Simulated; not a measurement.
# Bands by layer and vacuum level of trilayer PdBi2, part 3 of 4

Aim: the bands that angle-resolved photoemission would see on trilayer PdBi2, and the vacuum level.

DFT, PBEsol, plane-wave PAW, default files, scalar-relativistic (the session's first sound run).

So far, work function, upper face (eV): step 3 (relaxation) 3.81.

### 4. Bands by layer (continued)

Regions along c: top from 21.2 to 27.9 Å, middle from 13.1 to 18.4 Å.

States with weight above 0.08 nearest the zero at M of the zone, within the window kept, -6.6 to 2.3 eV (levels that the program groups as degenerate share a row):

| E (eV) | weight, total | weight, top | weight, middle |
| --- | --- | --- | --- |
| -2.02 | 2.00 | 0.99 | 0.00 |
| -2.00 | 1.00 | 0.00 | 1.00 |
| -1.00 | 2.00 | 0.37 | 0.89 |
| -0.37 | 2.00 | 0.68 | 0.09 |
| 0.21 | 2.00 | 0.39 | 0.83 |
| 0.87 | 1.00 | 0.05 | 0.34 |
| 0.93 | 1.00 | 0.14 | 0.29 |
| 0.99 | 1.00 | 0.12 | 0.40 |
| 1.02 | 1.00 | 0.04 | 0.52 |
| 2.03 | 1.00 | 0.46 | 0.08 |

States with weight above 0.08 nearest the zero at Γ of the zone, within the window kept, -6.6 to 2.3 eV (levels that the program groups as degenerate share a row):

```
E (eV)  weight, total  weight, top  weight, middle
 -3.15           1.00         0.25            0.17
 -3.12           1.00         0.12            0.61
 -2.72           2.00         0.99            0.00
 -2.69           1.00         0.00            1.00
 -2.54           1.00         0.40            0.13
 -2.38           1.00         0.40            0.08
 -0.61           1.00         0.19            0.29
  0.86           1.00         0.15            0.36
  1.71           2.00         0.15            1.02
  2.11           2.00         0.44            0.14
```

States with weight above 0.08 nearest the zero at X of the zone, within the window kept, -6.6 to 2.3 eV (levels that the program groups as degenerate share a row):

| E (eV) | weight, total | weight, top | weight, middle |
| --- | --- | --- | --- |
| -3.00 | 1.00 | 0.00 | 1.00 |
| -2.86 | 1.00 | 0.31 | 0.19 |
| -2.65 | 1.00 | 0.12 | 0.49 |
| -2.47 | 1.00 | 0.29 | 0.17 |
| -1.83 | 1.00 | 0.46 | 0.03 |
| -1.70 | 1.00 | 0.04 | 0.88 |
| -1.69 | 1.00 | 0.41 | 0.10 |
| 1.26 | 1.00 | 0.12 | 0.45 |
| 1.32 | 1.00 | 0.27 | 0.23 |
| 1.79 | 1.00 | 0.32 | 0.08 |

The largest force component on a free atom is 0.163 eV/Å. The relaxation held a dispersion term that this run leaves out, so the two needn't agree; the term doesn't enter the levels. The work function differs by 0.08 eV from that of the relaxation's coarser mesh, a measure of the mesh error. At the Fermi level the DOS is 4.26 states/eV a cell, and on the broadened curves Bi 6p holds 68 % of the total there.

### 5. With spin–orbit coupling

This step: DFT, PBEsol, plane-wave PAW, default files, with spin-orbit coupling.

Spin–orbit coupling splits and shifts levels of heavy atoms, so the bands are solved again with spinors.

File input.yaml:

```yaml
crystal:
  lattice:
    - [3.278110157, 0.0, 0.0]
    - [0.0, 3.278110157, 0.0]
    - [0.0, 0.0, 31.540342]
  atoms:
    - { symbol: Bi, position: [0.0, 0.0, 0.7568761615] }
    - { symbol: Pd, position: [0.5, 0.5, 0.7004356522] }
    - { symbol: Bi, position: [0.0, 0.0, 0.6441614017] }
    - { symbol: Bi, position: [0.5, 0.5, 0.5566139221] }
    - { symbol: Pd, position: [0.0, 0.0, 0.5] }
    - { symbol: Bi, position: [0.5, 0.5, 0.4433860779] }
    - { symbol: Bi, position: [0.0, 0.0, 0.3558385983] }
    - { symbol: Pd, position: [0.5, 0.5, 0.2995643478] }
    - { symbol: Bi, position: [0.0, 0.0, 0.2431238385] }
kpoints:
  mp_grid: { grid: [12, 12, 1] }
  band_path:
    path: [[0.5, 0.5, 0.0], [0.0, 0.0, 0.0], [0.5, 0.0, 0.0], [0.5, 0.5, 0.0]]
    npoints: 20
scf:
  occupations: { method: fermi_dirac, width: 0.05 }
  n_extra_bands: 24
hamiltonian:
  xc: pbesol
  pseudopotentials: { kind: paw_fr }
output:
  forces: true
  write_potential: true
  volumetric_format: []
  fatbands: true
magnetization:
  noncollinear: true
  spin_orbit: true
```

The run is started by

```sh
$ dft run input.yaml --threads 4 --pin off --max-ram 14336MiB --backend cpu --events-out ev --progress --plain --runs-dir out
```

Numbers of over 12 decimals in the logs are rounded to 6 here.

Output:

```text
[...]
non-collinear run that drives no moment, with spin-orbit: no starting moment large enough to seed its density (crystal.atoms[].spin), no starting occupations that ask for one, no magnetisation constraint and no magnetic field, so the semilocal B_xc is pinned to zero
Crystal: 9 atoms, lattice volume = 338.933 Å³
Basis set: ecut = 420 eV, 6721 PW (Γ), exchange–correlation on 48×48×432 points (8 copies of the dense FFT grid, shifted against one another)
Bands: 168, of which v1, the nominal top of the filled ones, is band 144 counted from 1 (143 counted from 0)
Symmetry: 16 space group operations + 16 with time reversal
[...]
k-points: 28 of 144
Projection manifold: j_resolved (fully-relativistic pseudo-atomic orbitals)
[...]
SCF iter   1: F=—  HF=-94431.436118 eV  |F-HF|=—  |Δ(HF+E_count)|=         —  Δρ=9.71e-2  dr2=5.32e1  dr2_m=0.00e0 (ungated)  ethr=3.10e-3  |M|=0.00e0 ∫|m|=0.00e0 μB  |m|>n=0.0e0 m-floor=0.0e0 τ_xc=0.0e0  β_m=1.00  ⟨swp⟩=9.3  Hψ=12229  notcnv=0  defer=70
[...]
spin=Noncollinear: LDOS preconditioning applied to the charge; magnetization (m_x, m_y, m_z) channels mix plain (no charge-response kernel on spin).
SCF iter   2: F=—  HF=-94427.174349 eV  |F-HF|=—  |Δ(HF+E_count)|=    4.26e0  Δρ=5.25e-2  dr2=8.20e0  dr2_m=0.00e0 (ungated)  ethr=3.10e-3  |M|=0.00e0 ∫|m|=0.00e0 μB  |m|>n=0.0e0 m-floor=0.0e0 τ_xc=0.0e0  β_m=0.83  ⟨swp⟩=3.4  Hψ=5728  notcnv=0  defer=288
[...]
SCF iter  10: F=-94424.702685 eV  HF=-94424.702685 eV  |F-HF|=3.38e-8  |Δ(HF+E_count)|=   8.55e-8  Δρ=1.76e-6  dr2=1.11e-8  dr2_m=0.00e0 (ungated)  ethr=6.94e-11  |M|=0.00e0 ∫|m|=0.00e0 μB  |m|>n=0.0e0 m-floor=0.0e0 τ_xc=0.0e0  ⟨swp⟩=21.0  Hψ=21314  notcnv=0
SCF 1 converged in 10 iterations: F = -94424.702685 eV  dr2 = 1.11e-8
[...]
SCF converged after 10 iterations
Magnetization: |M| = 0.0000 μB,  M = (+0.0000, +0.0000, +0.0000) μB
Absolute magnetization: 0.0000 μB (∫|m|)
  site 0: m = (+0.0000, +0.0000, +0.0000) μB, |m| = 0.0000 μB  (R = 1.21 Å)
  site 1: m = (+0.0000, +0.0000, +0.0000) μB, |m| = 0.0000 μB  (R = 1.20 Å)
  site 2: m = (+0.0000, +0.0000, +0.0000) μB, |m| = 0.0000 μB  (R = 1.20 Å)
  site 3: m = (+0.0000, +0.0000, +0.0000) μB, |m| = 0.0000 μB  (R = 1.21 Å)
  site 4: m = (+0.0000, +0.0000, +0.0000) μB, |m| = 0.0000 μB  (R = 1.21 Å)
  site 5: m = (+0.0000, +0.0000, +0.0000) μB, |m| = 0.0000 μB  (R = 1.21 Å)
  site 6: m = (+0.0000, +0.0000, +0.0000) μB, |m| = 0.0000 μB  (R = 1.20 Å)
  site 7: m = (+0.0000, +0.0000, +0.0000) μB, |m| = 0.0000 μB  (R = 1.20 Å)
  site 8: m = (+0.0000, +0.0000, +0.0000) μB, |m| = 0.0000 μB  (R = 1.21 Å)
Free energy (F): -94424.702685 eV
[...]
Internal energy: -94424.661164 eV  (E = F + TS)
E sigma→0 (E₀):  -94424.681924 eV
Entropy (-TS):   -0.041521 eV (-4.613 meV/atom)
Fermi energy:    7.983777 eV
[...]
--- Forces (eV/Å), atoms counted from 1 ---
  atom   1  Bi    -0.00000000     0.00000000     0.18352985
  atom   2  Pd     0.00000000     0.00000000     0.06267855
  atom   3  Bi     0.00000000     0.00000000     0.15534554
  atom   4  Bi     0.00000000     0.00000000    -0.19430528
  atom   5  Pd     0.00000000     0.00000000     0.00000000
  atom   6  Bi    -0.00000000     0.00000000     0.19430528
  atom   7  Bi     0.00000000     0.00000000    -0.15534554
  atom   8  Pd    -0.00000000     0.00000000    -0.06267855
  atom   9  Bi     0.00000000     0.00000000    -0.18352985
  max |Σ_I F_I| component: 5.55e-17 eV/Å
--- Band table (eV; the first three rows and the last of 28) ---
  k-point 0: bands = [... 140 lower, 9.4399, 9.4399, 10.1890, 10.1890, 10.5467, 10.5467, 10.5533, 10.5533, ... 20 higher]
  k-point 1: bands = [... 140 lower, 9.1000, 9.1000, 9.6933, 9.6933, 10.1489, 10.1489, 10.3203, 10.3203, ... 20 higher]
  k-point 2: bands = [... 140 lower, 8.1951, 8.1951, 8.4986, 8.4986, 9.1673, 9.1673, 9.5933, 9.5933, ... 20 higher]
  k-point 27: bands = [... 140 lower, 6.9506, 6.9506, 7.2589, 7.2589, 8.0237, 8.0237, 8.2026, 8.2026, ... 20 higher]
```

Run time: 14 min. Hardware: 4 threads of Arm Neoverse V2, shared host; peak memory 4.9 GiB.

This step gave:

* free energy: -94424.7027 eV
* energy at zero smearing: -94424.6819 eV
* smearing term TS: 0.04152 eV
* Fermi energy: 7.984 eV
* work function, upper face: 3.635 eV
* work function, lower face: 3.635 eV

The electronic bands at the labelled points (eV, zero at the Fermi level; # counts the bands kept):

```
  point    #29    #30    #37    #38    #39    #40   #41   #42
      M  -1.95  -1.95   0.04   0.04   0.22   0.22  0.31  0.31
halfway  -1.18  -1.18  -0.30  -0.30  -0.16  -0.16  0.20  0.20
      Γ   0.10   0.10   2.56   2.56   2.57   2.57  2.97  2.97
halfway  -1.44  -1.44   0.12   0.12   1.04   1.04  2.18  2.18
      X  -2.39  -2.39   1.18   1.18   1.22   1.22  1.56  1.56
halfway  -1.83  -1.83   0.21   0.21   0.25   0.25  0.36  0.36
      M  -1.95  -1.95   0.04   0.04   0.22   0.22  0.31  0.31
```

Side by side:

| quantity | this run | base run | difference |
| --- | --- | --- | --- |
| work function, upper face (eV) | 3.6345 | 3.7283 | -0.0938 |
| work function, lower face (eV) | 3.6345 | 3.7283 | -0.0938 |

The two runs differ clearly in the work function, upper face: 3.63 eV against 3.73 eV.

### 6. Before relaxation

This step: DFT, PBEsol, plane-wave PAW, default files, scalar-relativistic.

The unrelaxed cell shows how much of the result comes from relaxation.

File input.yaml:

```yaml
crystal:
  lattice:
    - [3.362, 0.0, 0.0]
    - [0.0, 3.362, 0.0]
    - [0.0, 0.0, 31.540342]
  atoms:
    - { symbol: Bi, position: [0.0, 0.0, 0.7622093] }
    - { symbol: Pd, position: [0.5, 0.5, 0.705815777] }
    - { symbol: Bi, position: [0.0, 0.0, 0.649422254] }
    - { symbol: Bi, position: [0.5, 0.5, 0.556393523] }
    - { symbol: Pd, position: [0.0, 0.0, 0.5] }
    - { symbol: Bi, position: [0.5, 0.5, 0.443606477] }
    - { symbol: Bi, position: [0.0, 0.0, 0.350577746] }
    - { symbol: Pd, position: [0.5, 0.5, 0.294184223] }
    - { symbol: Bi, position: [0.0, 0.0, 0.2377907] }
kpoints:
  mp_grid: { grid: [12, 12, 1] }
scf:
  occupations: { method: fermi_dirac, width: 0.05 }
  n_extra_bands: 13
hamiltonian:
  xc: pbesol
  pseudopotentials: { kind: paw }
output:
  forces: true
  write_potential: true
  volumetric_format: []
  dos:
    projected: true
    de: 0.05
    e_range: [-30, 12]
    method: { smearing: { sigma: 0.15, scheme: gaussian } }
  eigenstates:
    kpoints:
      - [0.5, 0.5, 0.0]
      - [0.475, 0.475, 0.0]
      - [0.45, 0.45, 0.0]
      - [0.425, 0.425, 0.0]
      - [0.4, 0.4, 0.0]
      - [0.375, 0.375, 0.0]
      # [... 40 more points ...]
      - [0.5, 0.42857143, 0.0]
      - [0.5, 0.46428571, 0.0]
    e_range: [-8.0, 4.0]
    unfold:
      supercell_matrix: [[1, 0, 0], [0, 1, 0], [0, 0, 1]]
      layers:
        axis: 3
        edges: [0.110969, 0.322381, 0.415409, 0.584591, 0.677618, 0.88903]
```

Output:

```text
[...]
Crystal: 9 atoms, lattice volume = 356.502 Å³
Basis set: ecut = 420 eV, 7009 PW (Γ), exchange–correlation on 48×48×432 points (8 copies of the dense FFT grid, shifted against one another)
Bands: 85, of which v1, the nominal top of the filled ones, is band 72 counted from 1 (71 counted from 0)
Symmetry: 16 space group operations
[...]
k-points: 28 of 144
[...]
SCF iter   1: F=—  HF=-94173.745783 eV  |F-HF|=—  |Δ(HF+E_count)|=         —  Δρ=6.09e-3  dr2=3.64e-1  ethr=1.77e-3  ⟨swp⟩=9.7  Hψ=10698  notcnv=0  defer=30
[...]
SCF iter   7: F=-94173.706822 eV  HF=-94173.706822 eV  |F-HF|=5.61e-8  |Δ(HF+E_count)|=   2.27e-7  Δρ=2.52e-6  dr2=2.92e-8  ethr=6.94e-11  ⟨swp⟩=21.0  Hψ=22984  notcnv=0
SCF 1 converged in 7 iterations: F = -94173.706822 eV  dr2 = 2.92e-8
[...]
SCF converged after 7 iterations
Free energy (F): -94173.706822 eV
[...]
Internal energy: -94173.673279 eV  (E = F + TS)
E sigma→0 (E₀):  -94173.690051 eV
Entropy (-TS):   -0.033543 eV (-3.727 meV/atom)
Fermi energy:    7.344584 eV
[...]
--- Forces (eV/Å), atoms counted from 1 ---
  atom   1  Bi     0.00000000     0.00000000    -0.26428421
  atom   2  Pd     0.00000000     0.00000000     0.07795612
  atom   3  Bi     0.00000000     0.00000000     0.12715652
  atom   4  Bi    -0.00000000     0.00000000    -0.13769054
  atom   5  Pd    -0.00000000     0.00000000     0.00000000
  atom   6  Bi    -0.00000000     0.00000000     0.13769054
  atom   7  Bi     0.00000000     0.00000000    -0.12715652
  atom   8  Pd     0.00000000     0.00000000    -0.07795612
  atom   9  Bi     0.00000000     0.00000000     0.26428421
  max |Σ_I F_I| component: 5.55e-17 eV/Å
--- Band table (eV; the first three rows and the last of 28) ---
  k-point 0: bands = [... 68 lower, 8.1251, 9.0003, 9.0003, 9.3343, 9.3343, 9.7006, 9.7006, 10.4723, ... 9 higher]
  k-point 1: bands = [... 68 lower, 7.7574, 8.4484, 8.7139, 8.8915, 9.1520, 9.4806, 9.7422, 9.8513, ... 9 higher]
  k-point 2: bands = [... 68 lower, 6.6553, 7.1958, 7.6669, 7.8612, 8.5589, 8.8389, 9.3427, 9.5754, ... 9 higher]
  k-point 27: bands = [... 68 lower, 5.4290, 6.5859, 6.5859, 7.1090, 7.1090, 7.5969, 7.5969, 8.3558, ... 9 higher]
```

Wall time 40 s (4 threads); peak memory 1.5 GiB; 2.6 min of CPU time.

This step gave:

| Item | Value |
| --- | --- |
| free energy | -94173.7068 eV |
| energy at zero smearing | -94173.6901 eV |
| smearing term TS | 0.03354 eV |
| Fermi energy | 7.345 eV |
| share of occupied states in no projected shell | 0.006 of the occupied states in the window |
| DOS at the Fermi level | 3.957 states/eV/cell |
| work function, upper face | 3.812 eV |
| work function, lower face | 3.812 eV |

A(k,E), total over k along the path and E. Zero: Fermi level.

Values in eV⁻¹, 12 rows by 16 columns, each cell a mean:
```
 4.8  4.0  1.9  1.9  2.8  3.9  5.1  4.2  1.8  0.5  1.2  1.4  2.2  2.6  4.0  4.8
 4.5  2.5  2.6  2.4  3.6  4.0  1.5  2.3  1.8  1.2  1.9  2.1  2.5  4.2  3.1  4.5
 3.2  3.4  3.4  3.9  4.8  1.6  0.5  1.2  2.0  1.1  0.4  0.2  0.2  2.4  3.9  3.3
 3.6  3.0  2.7  5.7  3.6  1.3  1.2  1.4  2.5  1.4  0.3  0.2  0.3  0.5  1.4  3.6
 2.0  4.0  5.7  2.6  0.9  1.3  0.6  1.0  2.8  3.8  3.2  3.2  4.3  6.3  4.8  2.0
 3.2  4.2  2.1  1.6  3.1  4.7  6.0  5.6  3.3  3.2  4.3  4.8  5.5  4.1  4.8  3.1
 6.4  6.0  9.9 10.1  9.5  8.9  8.4  8.3  9.2  9.7 10.4 10.4  7.8  5.5  3.7  6.1
 6.3  6.2  6.1  7.2  5.6  3.9  3.6  3.8  5.3  5.3  3.7  2.6  3.4  4.8  6.9  6.7
 6.5  5.7  3.3  1.8  1.9  1.8  1.5  1.6  2.1  4.1  2.9  3.2  3.3  4.8  6.3  6.4
 0.6  0.3  0.2  0.2  0.8  1.5  1.8  1.7  1.1  0.6  2.7  1.8  3.0  2.1  0.5  0.6
 0.1  0.1  0.1  0.1  0.1  0.2  0.5  0.3  0.1  0.1  0.6  1.8  0.6  0.2  0.1  0.1
 0.1  0.1  0.1  0.1  0.1  0.1  0.1  0.1  0.1  0.1  0.1  0.1  0.1  0.1  0.1  0.1
```
Columns: k along the path (Å⁻¹) from 0 to 3.19; rows upwards: E (eV) from -7.7 to 2.24.

Peaks of A(k,E) at the labelled points: for each region the eleven nearest the zero at most, each over 6 % of that point's highest, and the highest may be left out; weight and spread sum the levels within three half widths or 0.3 eV, so near peaks share levels. Peaks of the spectral function, the first 40 of 82 rows:

```csv
point,weight on,E (eV),A (1/eV),weight near the peak,rms spread of levels (eV)
M,total,-3.6,8.988,6,0.217
M,total,-3.3,8.112,4,0.141
M,total,-2.86,10.09,3,0.014
M,total,-1.92,9.866,3,0.004
M,total,-0.76,6.85,2,0
M,total,-0.24,7.028,2,0
M,total,0.26,6.963,2,0
M,total,1.02,12.74,4,0.015
M,total,1.92,11.08,4,0.048
M,top,-3.6,2.553,1.786,0.204
M,top,-3.3,1.648,0.959,0.137
M,top,-2.84,2.896,0.859,0.007
M,top,-1.92,3.243,0.994,0
M,top,-0.76,1.286,0.359,0
M,top,-0.24,2.322,0.689,0
M,top,0.26,1.384,0.388,0
M,top,1.04,1.388,0.409,0.013
M,top,1.92,4.577,1.684,0.047
M,middle,-3.94,5.766,1.823,0.02
M,middle,-3.3,2.967,0.891,0.08
M,middle,-2.88,3.393,0.994,0.004
M,middle,-1.92,3.281,1,0
M,middle,-0.76,2.927,0.89,0
M,middle,-0.24,0.479,0.066,0
M,middle,0.26,2.808,0.843,0
M,middle,1.02,4.661,1.471,0.015
M,middle,1.9,1.208,0.403,0.052
Γ,total,-3.14,19.68,6,0.015
Γ,total,-2.8,9.593,5,0.12
Γ,total,-2.56,11.61,6,0.178
Γ,total,-2.28,5.447,5,0.198
Γ,total,-2.08,4.578,2,0.103
Γ,total,-0.6,3.326,1,0
Γ,total,0.78,3.41,1,0
Γ,total,1.66,7.138,2,0
Γ,total,1.98,7.398,2,0
Γ,top,-3.12,6.069,1.838,0.009
Γ,top,-2.8,2.273,1.376,0.11
Γ,top,-2.56,3.712,1.756,0.172
Γ,top,-2.28,1.948,1.748,0.2
```

The DOS has structure finer than the step of the table below, so its rows give means over 2 eV, whole bins alone (the curve runs from -25.1 to 2.88 eV). Peaks (eV: height): total -23.0: 190; Pd 4d -3.8: 11.7, -3.1: 19.2, -1.8: 5.43; Bi 6p -4.6: 6.46, -1.4: 4.86, 0.8: 4.48, 2.0: 5.18; Bi 6s -10.8: 4.93; Pd 5p* -2.8: 0.282, 2.6: 1.67.

* holds the states left over by the projection beside any projected weight of its own. Table of DOS by E, zero at the Fermi level; means over each step; values in states/eV/cell:

```csv
E (eV),total,Pd 4d,Bi 6p,Bi 6s,Pd 5p*,Pd 5s,Bi 5d
-24,16.9,0.00770,0.00868,0.00235,2.9e-4,9.6e-5,16.8
-22,13.1,0.00508,0.00613,0.00151,2.0e-4,5.1e-5,13.1
-20,0,0,0,0,0,0,0
-18,0,0,0,0,0,0,0
-16,0,0,0,0,0,0,0
-14,0.216,2.7e-4,0.0223,0.191,5.1e-5,8.2e-4,0
-12,3.41,0.0730,0.413,2.90,0.00991,0.00662,0.00295
-10,2.37,0.157,0.159,2.04,0.00422,3.2e-4,0.00217
-8,0.0126,6.5e-5,1.3e-4,0.0124,1.8e-5,0,0
-6,1.33,0.286,0.971,0.0292,0.0320,0.0135,0.00149
-4,12.1,7.94,3.71,0.267,0.127,0.0135,0.0133
-2,9.04,5.26,3.33,0.273,0.165,0.00789,0.00664
0,4.06,0.721,3.00,0.160,0.174,0.00114,0.00311
```

Maxima picked by a test of local sharpness, so broad peaks and shoulders can be missing; peaks within 0.45 eV of a curve's cut are left out. Valence peaks, by row:

| photon energy (eV) | binding energy (eV) | height (% of the maximum within 13 eV) | main shell | its share (%) |
| --- | --- | --- | --- | --- |
| 21.2 | 4.5 | 39.12 | Pd 4d | 61.7 |
| 21.2 | 3.05 | 100 | Pd 4d | 90 |
| 21.2 | 1.7 | 38.57 | Pd 4d | 68.98 |
| 150 | 23 | 461.6 | Bi 5d | 99.96 |
| 150 | 11 | 10.68 | Bi 6s | 74.14 |
| 150 | 3.05 | 100 | Pd 4d | 94.33 |
| 150 | 1.75 | 34.07 | Pd 4d | 83.11 |
| 1254 | 23 | 560 | Bi 5d | 99.97 |
| 1254 | 11 | 9.739 | Bi 6s | 71.3 |
| 1254 | 3.05 | 100 | Pd 4d | 95.26 |
| 1254 | 1.75 | 33.33 | Pd 4d | 85.78 |
| 1487 | 23 | 665.4 | Bi 5d | 99.97 |
| 1487 | 11.05 | 11.39 | Bi 6s | 73.79 |
| 1487 | 3.05 | 100 | Pd 4d | 94.24 |
| 1487 | 1.75 | 34.06 | Pd 4d | 83.05 |
| 9252 | 23 | 1982 | Bi 5d | 99.97 |
| 9252 | 11.15 | 95.85 | Bi 6s | 90.84 |
| 9252 | 4.6 | 76.67 | Bi 6p | 75.41 |
| 9252 | 3.8 | 81.34 | Bi 6p | 51.26 |
| 9252 | 3 | 100 | Pd 4d | 51.14 |
| 9252 | 1.55 | 70.11 | Bi 6p | 70.43 |

The planar mean, electrostatic potential oscillates, so the rows of the table below give means over windows of 2 Å about each position, cut where the curve ends. Its maxima inside the range that stand out by 2 % of the span (Å: eV): 8.5: -4.34, 10.1: -4.41, 12.6: 1.38, 14.9: -4.48, 16.6: -4.48, 19.0: 1.38, 21.5: -4.41, 23.1: -4.34. Its minima: 7.4: -17.3, 9.3: -10.3, 11.1: -17.3, 14.0: -17.4, 15.8: -10.4, 17.5: -17.4, 20.4: -17.3, 22.2: -10.3, 24.1: -17.3.

From the Fermi level. Planar mean, electrostatic potential against z; means over each step:

```csv
z (Å),"planar mean, electrostatic potential (eV)"
0,3.81
2,3.81
4,3.79
6,0.820
8,-10.7
10,-9.23
12,-5.13
14,-10.4
16,-7.35
18,-8.81
20,-8.61
22,-7.39
24,-10.3
26,2.85
28,3.81
30,3.81
```

Spectra as before, but with a recipe of its own (widths, and in some runs the light), which changes peak heights and what is resolved: Gaussian 0.3 eV, Lorentzian 0.1 eV plus 0.03 times the binding energy, unpolarised light, analyser at 54.7°, emission 0° from the normal, Fermi edge at 20 K; some photon energies differ too.

Levels are drawn here with a half width of 0.1 eV, so heights of A(k,E) don't compare between steps with other widths.

The two runs compared:

```csv
quantity,this run,base run,difference
"work function, upper face (eV)",3.8124,3.7283,0.0841
"work function, lower face (eV)",3.8124,3.7283,0.0841
DOS at the Fermi level (states/eV/cell),3.9571,4.2609,-0.304
```

The two runs differ clearly in the work function, upper face: 3.81 eV against 3.73 eV.

[end of part 3 of 4]

[Logs are printed without paths, hosts, clocks, repeated set-up lines and the standing remarks that a program may print on its own settings, such as how far it seeks lower states.]

[Hosts, paths, dates, database ids (printed as entryN), source tags and the programs' standing remarks are cut or masked in the printed files.]

[Maps of the electrostatic potential energy from the program leave out the sawtooth potential of an applied field or a dipole correction, so their vacuum need not be flat; work functions include it.]
